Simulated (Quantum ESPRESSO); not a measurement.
## Angle-resolved view of monolayer T-CdBr2, strain +1 %

Aim: the bands that angle-resolved photoemission would see on monolayer T-CdBr2, strain +1 %, and the vacuum level. Spin–orbit coupling is left out of the bands unless a step names it.

Calculated with Quantum ESPRESSO 7.5; DFT, PBEsol, plane waves, ultrasoft GBRV pseudopotentials, scalar-relativistic.

## (1) The structure

The cell holds 3 atoms: 2 Br and 1 Cd. Its edges and angles: a = 3.990 Å, b = 3.990 Å, c = 18.112 Å, α = 90.0°, β = 90.0°, γ = 120.0°. It derives from CdBr2. How the cell was made: sheets cut from a layered crystal; 1 sheet; biaxial strain (%): 1. Regions: L1, 1 atom (1 Br); L2, 1 atom (1 Cd); L3, 1 atom (1 Br). Vacuum lies along c.

## (2) Relaxation

Levels and vacuum steps follow bond lengths, so the atoms are relaxed first. A dispersion term is on.

File relax.in:

```
&control
  calculation = 'relax'
  prefix = 'pes'
  outdir = './tmp'
  pseudo_dir = './pp'
  tprnfor = .true.
  nstep = 45
  forc_conv_thr = 0.00117
/
&system
  ibrav = 0
  nat = 3
  ntyp = 2
  ecutwfc = 40.0
  ecutrho = 200.0
  occupations = 'smearing'
  nbnd = 21
  smearing = 'fd'
  degauss = 0.00147
  vdw_corr = 'dft-d3'
  dftd3_version = 4
/
&electrons
  conv_thr = 1.8e-08
  mixing_beta = 0.3
  electron_maxstep = 120
  mixing_mode = 'local-TF'
/
&ions
/
ATOMIC_SPECIES
Br 79.9040 br_pbesol_v1.4.uspp.F.UPF
Cd 112.4140 cd_pbesol_v1.uspp.F.UPF
CELL_PARAMETERS angstrom
 3.989500000 0.000000000 0.000000000
 -1.994750000 3.455008348 0.000000000
 0.000000000 0.000000000 18.111666667
ATOMIC_POSITIONS crystal
Br 0.333333333 0.666666667 0.585902273
Cd 0.666666667 0.333333333 0.500000000
Br 0.000000000 0.000000000 0.414097727
K_POINTS automatic
6 6 1 0 0 0
```

Launch:

```sh
> OMP_NUM_THREADS=1 mpirun -n 4 pw.x -nk 4 -in relax.in > relax.out
```

Log:

```text
Program PWSCF v.7.5 starts

     This program is part of the open-source Quantum ESPRESSO suite
     for quantum simulation of materials; please cite
         "P. Giannozzi et al., J. Phys.:Condens. Matter 21 395502 (2009);
         "P. Giannozzi et al., J. Phys.:Condens. Matter 29 465901 (2017);
         "P. Giannozzi et al., J. Chem. Phys. 152 154105 (2020);
          URL
     in publications or presentations arising from this work. More details at

     Parallel version (MPI & OpenMP), running on       4 processor cores
     Number of MPI processes:                 4
     Threads/MPI process:                     1

     MPI processes distributed on     1 nodes
     210344 MiB available memory on the printing compute node when the environment starts

     Current dimensions of program PWSCF are:
     Max number of different atomic species (ntypx) = 10
     Max number of k-points (npk) =  40000
     Max angular momentum in pseudopotentials (lmaxx) =  4
     Message from routine setup:
     using ibrav=0 with symmetry is DISCOURAGED, use correct ibrav instead

     K-points division:     npool     =       4
     Subspace diagonalization in iterative solution of the eigenvalue problem:
     a serial algorithm will be used

     G-vector sticks info
     --------------------
     sticks:   dense  smooth     PW     G-vecs:    dense   smooth      PW
     Sum         769     637    187                80291    57617    9261

     Using Slab Decomposition

     bravais-lattice index     =            0
     lattice parameter (alat)  =       7.5391  a.u.
     unit-cell volume          =    1684.7000 (a.u.)^3
     number of atoms/cell      =            3
     number of atomic types    =            2
     number of electrons       =        26.00
     number of Kohn-Sham states=           21
     kinetic-energy cutoff     =      40.0000  Ry
     charge density cutoff     =     200.0000  Ry
     scf convergence threshold =      1.8E-08
     mixing beta               =       0.3000
     number of iterations used =            8  local-TF  mixing
     energy convergence thresh.=      1.0E-04
     force convergence thresh. =      1.2E-03
     Exchange-correlation= SLA  PW   PSX  PSC
                           (   1   4  10   8   0   0   0)
     nstep                     =           45

     celldm(1)=   7.539062  celldm(2)=   0.000000  celldm(3)=   0.000000
     celldm(4)=   0.000000  celldm(5)=   0.000000  celldm(6)=   0.000000

     crystal axes: (cart. coord. in units of alat)
               a(1) = (   1.000000   0.000000   0.000000 )
               a(2) = (  -0.500000   0.866025   0.000000 )
               a(3) = (   0.000000   0.000000   4.539834 )

     reciprocal axes: (cart. coord. in units 2 pi/alat)
               b(1) = (  1.000000  0.577350 -0.000000 )
               b(2) = (  0.000000  1.154701  0.000000 )
               b(3) = (  0.000000 -0.000000  0.220272 )

     PseudoPot. # 1 for Br read from file:
     ./pp/br_pbesol_v1.4.uspp.F.UPF
     Pseudo is Ultrasoft + core correction, Zval =  7.0
     Generated by new atomic code, or converted to UPF format
     Using radial grid of  879 points,  6 beta functions with:
                l(1) =   0
                l(2) =   0
                l(3) =   1
                l(4) =   1
                l(5) =   2
                l(6) =   2
     Q(r) pseudized with  8 coefficients,  rinner =    1.200   1.200   1.200
                                                       1.200   1.200

     PseudoPot. # 2 for Cd read from file:
     ./pp/cd_pbesol_v1.uspp.F.UPF
     Pseudo is Ultrasoft + core correction, Zval = 12.0
     Generated by new atomic code, or converted to UPF format
     Using radial grid of  889 points,  6 beta functions with:
                l(1) =   0
                l(2) =   0
                l(3) =   1
                l(4) =   1
                l(5) =   2
                l(6) =   2
     Q(r) pseudized with  6 coefficients,  rinner =    1.000   1.000   1.000
                                                       1.000   1.000

     atomic species   valence    mass     pseudopotential
     Br                7.00    79.90400     Br( 1.00)
     Cd               12.00   112.41400     Cd( 1.00)

     12 Sym. Ops., with inversion, found ( 6 have fractional translation)

   Cartesian axes

     site n.     atom                  positions (alat units)
         1        Br     tau(   1) = (  -0.0000000   0.5773503   2.6598989  )
         2        Cd     tau(   2) = (   0.5000000   0.2886751   2.2699169  )
         3        Br     tau(   3) = (   0.0000000   0.0000000   1.8799348  )

     --------------------------------------------
     DFT-D3 Dispersion Correction (3-body terms):
     --------------------------------------------
       Reference C6 values for interpolation:

         atom   Coordination number   C6
         Br         0.000           334.26
         Br         0.997           338.48
         Cd         0.000           936.38
         Cd         1.954           526.90

       Values used:

         atom   Coordination number  R0_AB[au]  C6      C8
         Br         2.941            3.181    338.47  21401.43
         Cd         5.756            3.271    526.90  49267.81
         Br         2.941            3.181    338.47  21401.43

         Molecular C6 ( Ry / a.u.^6 ) =      3557.67

     number of k points=     7  Fermi-Dirac smearing, width (Ry)=  0.0015
                       cart. coord. in units 2pi/alat
        k(    1) = (   0.0000000   0.0000000   0.0000000), wk =   0.0555556
        k(    2) = (   0.0000000   0.1924501   0.0000000), wk =   0.3333333
        k(    3) = (   0.0000000   0.3849002   0.0000000), wk =   0.3333333
        k(    4) = (   0.0000000  -0.5773503   0.0000000), wk =   0.1666667
        k(    5) = (   0.1666667   0.2886751   0.0000000), wk =   0.3333333
        k(    6) = (   0.1666667   0.4811252   0.0000000), wk =   0.6666667
        k(    7) = (   0.3333333   0.5773503   0.0000000), wk =   0.1111111

     Dense  grid:    80291 G-vectors     FFT dimensions: (  36,  36, 160)

     Smooth grid:    57617 G-vectors     FFT dimensions: (  36,  36, 144)

     Estimated max dynamical RAM per process >     123.83 MB

     Estimated total dynamical RAM >     436.53 MB

     Initial potential from superposition of free atoms

     starting charge      25.4999, renormalised to      26.0000

     negative rho (up, down):  2.141E-02 0.000E+00
     Starting wfcs are   17 randomized atomic wfcs +    4 random wfcs

     total cpu time spent up to now is        1.0 secs

     per-process dynamical memory:    63.9 Mb

[...]
DFT-D3 Dispersion         =      -0.03478573 Ry

     convergence has been achieved in   8 iterations

[...]
Forces acting on atoms (cartesian axes, Ry/au):

     atom    1 type  1   force =     0.00000000    0.00000000   -0.00156583
     atom    2 type  2   force =     0.00000000    0.00000000    0.00000000
     atom    3 type  1   force =     0.00000000    0.00000000    0.00156583

     Total force =     0.002214     Total SCF correction =     0.000028
     Energy error            =      1.7E-05 Ry
     Gradient error          =      1.6E-03 Ry/Bohr

     number of scf cycles    =   4
     number of bfgs steps    =   3

     energy             old  =    -195.7294896546 Ry
     energy             new  =    -195.7295067356 Ry

     CASE: energy            _new < energy            _old

     new trust radius        =       0.0069803391 bohr
     new conv_thr            =       0.0000000002 Ry

ATOMIC_POSITIONS (crystal)
Br               0.3333333330        0.6666666670        0.5853893131
Cd               0.6666666670        0.3333333330        0.5000000000
Br               0.0000000000        0.0000000000        0.4146106869

     XML data file
     NEW-OLD atomic charge density approx. for the potential

[...]
per-process dynamical memory:    68.0 Mb

     Self-consistent Calculation

[...]
Threshold (ethr) on eigenvalues was too large:
     Diagonalizing with lowered threshold

[...]
total energy              =    -195.72952313 Ry
[...]
iteration #  2     ecut=    40.00 Ry     beta= 0.30
     Davidson diagonalization with overlap
     ethr =  3.53E-09,  avg # of iterations =  1.0

[...]
total cpu time spent up to now is       61.2 secs

     total energy              =    -195.72952289 Ry
     estimated scf accuracy    <       0.00000062 Ry

     iteration #  3     ecut=    40.00 Ry     beta= 0.30
     Davidson diagonalization with overlap
     ethr =  2.38E-09,  avg # of iterations =  1.9

     negative rho (up, down):  2.129E-02 0.000E+00

     total cpu time spent up to now is       62.6 secs

     total energy              =    -195.72952296 Ry
     estimated scf accuracy    <       0.00000002 Ry

     iteration #  4     ecut=    40.00 Ry     beta= 0.30
     Davidson diagonalization with overlap
     ethr =  9.28E-11,  avg # of iterations =  5.7

     negative rho (up, down):  2.129E-02 0.000E+00

     total cpu time spent up to now is       64.3 secs

     total energy              =    -195.72952298 Ry
     estimated scf accuracy    <          4.9E-09 Ry

     iteration #  5     ecut=    40.00 Ry     beta= 0.30
     Davidson diagonalization with overlap
     ethr =  1.88E-11,  avg # of iterations =  2.6

     negative rho (up, down):  2.129E-02 0.000E+00

     total cpu time spent up to now is       65.8 secs

     total energy              =    -195.72952298 Ry
     estimated scf accuracy    <          2.4E-09 Ry

     iteration #  6     ecut=    40.00 Ry     beta= 0.30
     Davidson diagonalization with overlap
     ethr =  9.05E-12,  avg # of iterations =  2.9

     negative rho (up, down):  2.129E-02 0.000E+00

     total cpu time spent up to now is       67.3 secs

     total energy              =    -195.72952298 Ry
     estimated scf accuracy    <          8.6E-10 Ry

     iteration #  7     ecut=    40.00 Ry     beta= 0.30
     Davidson diagonalization with overlap
     ethr =  3.30E-12,  avg # of iterations =  5.0

     negative rho (up, down):  2.129E-02 0.000E+00

     total cpu time spent up to now is       68.9 secs

     total energy              =    -195.72952298 Ry
     estimated scf accuracy    <          4.6E-10 Ry

     iteration #  8     ecut=    40.00 Ry     beta= 0.30
     Davidson diagonalization with overlap
     ethr =  1.79E-12,  avg # of iterations =  2.6

     negative rho (up, down):  2.130E-02 0.000E+00

     total cpu time spent up to now is       70.4 secs

     total energy              =    -195.72952297 Ry
     estimated scf accuracy    <          3.5E-10 Ry

     iteration #  9     ecut=    40.00 Ry     beta= 0.30
     Davidson diagonalization with overlap
     ethr =  1.36E-12,  avg # of iterations =  2.4

     negative rho (up, down):  2.130E-02 0.000E+00

     total cpu time spent up to now is       71.4 secs

     End of self-consistent calculation

          k = 0.0000 0.0000 0.0000 (  7239 PWs)   bands (ev):

[...]
3.3689   4.2704   4.5041   4.5041   5.3458

          k = 0.0000 0.1925 0.0000 (  7237 PWs)   bands (ev):

[...]
3.6415   3.8516   4.8235   4.8910   5.4892

          k = 0.0000 0.3849 0.0000 (  7207 PWs)   bands (ev):

[...]
4.3760   4.9466   5.2038   5.2056   5.4993

          k = 0.0000-0.5774 0.0000 (  7198 PWs)   bands (ev):

   -16.7788 -16.7711 -10.3516 -10.2960 -10.1240 -10.0016  -9.9675  -7.1288
    -6.3762  -4.9753  -4.9679  -3.8382  -3.6772   0.2282   2.4981   4.5133
     4.5966   5.1536   5.9965   6.0245   6.2614

          k = 0.1667 0.2887 0.0000 (  7215 PWs)   bands (ev):

   -17.0028 -16.7571 -10.3509 -10.2689 -10.1613 -10.1320 -10.0702  -6.8349
    -5.3738  -5.1670  -4.4058  -3.9931  -3.8402   0.8318   3.2365   3.4431
     4.2024   4.3067   5.0860   5.2366   5.5562

          k = 0.1667 0.4811 0.0000 (  7172 PWs)   bands (ev):

   -16.8109 -16.7402 -10.3150 -10.2359 -10.1228 -10.0615 -10.0172  -7.0512
    -6.0800  -5.3773  -4.9569  -4.0290  -3.7951   0.6853   3.2365   4.2224
     4.9409   5.0186   5.5165   5.9282   6.1944

          k = 0.3333 0.5774 0.0000 (  7176 PWs)   bands (ev):

   -16.7398 -16.7398 -10.2135 -10.2135 -10.0944 -10.0944 -10.0646  -7.0440
    -5.7928  -5.7928  -5.4603  -3.9720  -3.9720   0.8977   3.9458   3.9458
     5.4836   5.7303   6.1466   6.1466   6.3937

     the Fermi energy is    -2.4326 ev

!    total energy              =    -195.72952297 Ry
     estimated scf accuracy    <          5.1E-11 Ry
     smearing contrib. (-TS)   =       0.00000000 Ry
     internal energy E=F+TS    =    -195.72952297 Ry

     The total energy is F=E-TS. E is the sum of the following terms:
     one-electron contribution =    -603.24202980 Ry
     hartree contribution      =     311.51918863 Ry
     xc contribution           =     -78.41171429 Ry
     ewald contribution        =     174.43983821 Ry
     DFT-D3 Dispersion         =      -0.03480572 Ry

     convergence has been achieved in   9 iterations

     negative rho (up, down):  2.130E-02 0.000E+00

     Forces acting on atoms (cartesian axes, Ry/au):

     atom    1 type  1   force =     0.00000000   -0.00000000   -0.00076256
     atom    2 type  2   force =     0.00000000    0.00000000    0.00000000
     atom    3 type  1   force =    -0.00000000    0.00000000    0.00076256

     Total force =     0.001078     Total SCF correction =     0.000003
     Energy error            =      1.6E-05 Ry
     Gradient error          =      7.6E-04 Ry/Bohr

     bfgs converged in   5 scf cycles and   4 bfgs steps
     (criteria: energy <  1.0E-04 Ry, force <  1.2E-03 Ry/Bohr)

     End of BFGS Geometry Optimization

     Final energy             =    -195.7295229704 Ry

     File ./tmp/pes.bfgs deleted, as requested
Begin final coordinates

ATOMIC_POSITIONS (crystal)
Br               0.3333333330        0.6666666670        0.5853893131
Cd               0.6666666670        0.3333333330        0.5000000000
Br               0.0000000000        0.0000000000        0.4146106869
End final coordinates

     XML data file, charge density, pseudopotentials, collected wavefunctions

     Called by init_run:

     Called by electrons:

     Called by c_bands:

     Called by *egterg:

     Called by h_psi:
                                        0.00s GPU  (     506 calls)

     General routines

     Parallel routines

=------------------------------------------------------------------------------=
   JOB DONE.
=------------------------------------------------------------------------------=
```

The job ended after 72 s (4 MPI ranks of Arm Neoverse V1, shared host).

The steps of the relaxation:

| step | energy less that of the first step (eV) | largest force (eV/Å) |
| --- | --- | --- |
| 1 | 0.0000 | 0.0725 |
| 2 | -0.0002 | 0.0628 |
| 3 | -0.0004 | 0.0538 |
| 4 | -0.0006 | 0.0403 |
| 5 | -0.0008 | 0.0196 |

Final coordinates:

```
CELL_PARAMETERS angstrom
3.98950 0.00000 0.00000
-1.99475 3.45501 0.00000
0.00000 0.00000 18.11167
ATOMIC_POSITIONS crystal
Br 0.33333 0.66667 0.58539
Cd 0.66667 0.33333 0.50000
Br 0.00000 0.00000 0.41461
```

This step gave:

```
free energy       : -2663.0358 eV
Fermi energy      : -2.433 eV
gap on the k-mesh : 3.292 eV
```

The relaxation ends 0.3 meV an atom lower, with a largest force of 0.020 eV/Å.

[end of part 1 of 4]

[Logs are printed without paths, hosts, clocks, repeated set-up lines and the standing remarks that a program may print on its own settings, such as how far it seeks lower states.]

[Hosts, paths, dates, database ids (printed as entryN), source tags and the programs' standing remarks are cut or masked in the printed files.]

[Maps of the electrostatic potential energy from the unnamed code leave out the sawtooth potential of an applied field or a dipole correction, so their vacuum need not be flat; work functions include it.]
